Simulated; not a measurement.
In doubt: masses and optical values from hybrid runs of this build are listed as unsure, which bears on the screening that GW takes from such a start.

Two G0W0 runs on CsGeBr3 (R3m).

Symmetry: R3m, No. 160, trigonal system. Conventional cell: a = 7.939 Å, b = 7.939 Å, c = 10.005 Å, α = 90.00°, β = 90.00°, γ = 120.00°. Cs has 12 Br at 3.97 to 4.09 Å nearest. Nearest to Ge lie 6 Br at 2.55 to 3.14 Å. Nearest to Br lie 2 Ge at 2.55 to 3.14 Å and 4 Cs at 3.97 to 4.09 Å. Farther neighbours and most contacts between anions are not listed.

```yaml
crystal:
  lattice:
    - [3.96928, 2.29167, 3.33497]
    - [-3.96928, 2.29167, 3.33497]
    - [0.00000, -4.58333, 3.33497]
  atoms:
    - { symbol: Cs, position: [0.00130, 0.00130, 0.00130] }
    - { symbol: Ge, position: [0.47708, 0.47708, 0.47708] }
    - { symbol: Br, position: [0.02867, 0.50547, 0.50547] }
    - { symbol: Br, position: [0.50547, 0.50547, 0.02867] }
    - { symbol: Br, position: [0.50547, 0.02867, 0.50547] }
```

The cell and positions are those that the Materials Project relaxed with its own functionals (PBE, PBE+U or r2SCAN), kept fixed. Spin-orbit coupling is left out unless a run names it. PAW set soft_2, made with PBE.

The first (start HSE06, 4×4×4 mesh, 998 empty bands, screening to 180 eV; 1 × NVIDIA H100 80GB HBM3 (shared by 3 runs) with 3 threads of AMD EPYC 7R13 (Zen 3), shared host) gave, on its mesh: starting gap 1.82 eV, G0W0 gap 2.67 eV, RPA ε∞ (mean) 4.31, 2.4 min.

The second gave: starting gap 2.46 eV, G0W0 gap 2.89 eV, RPA ε∞ (mean) 3.77, 2.4 min.

Question: What was changed in the input? Choose among start, files, mesh, bands and cutoff, frequency model or another key.

Changed: start from HSE06 to PBE0. A jump of this size in the start, with ε∞ moving the other way, marks another functional. Other changes could give like numbers; this is the one that was made.

Limits: not at the basis limit; no spin-orbit coupling.

[Paths, hosts, dates, memory and timing lines, banners, echoed tables and standing remarks are left out of the program output.]

[Logs are printed without paths, hosts, clocks, repeated set-up lines and the standing remarks that a program may print on its own settings, such as how far it seeks lower states.]

[Runs of the session that timed out or met a known fault of the program may be left out.]

[Cells called generated may have been cut or substituted from an entry of the Crystallography Open Database or the Materials Project.]

[Hosts, paths, dates, database ids (printed as entryN), source tags and the programs' standing remarks are cut or masked in the printed files.]
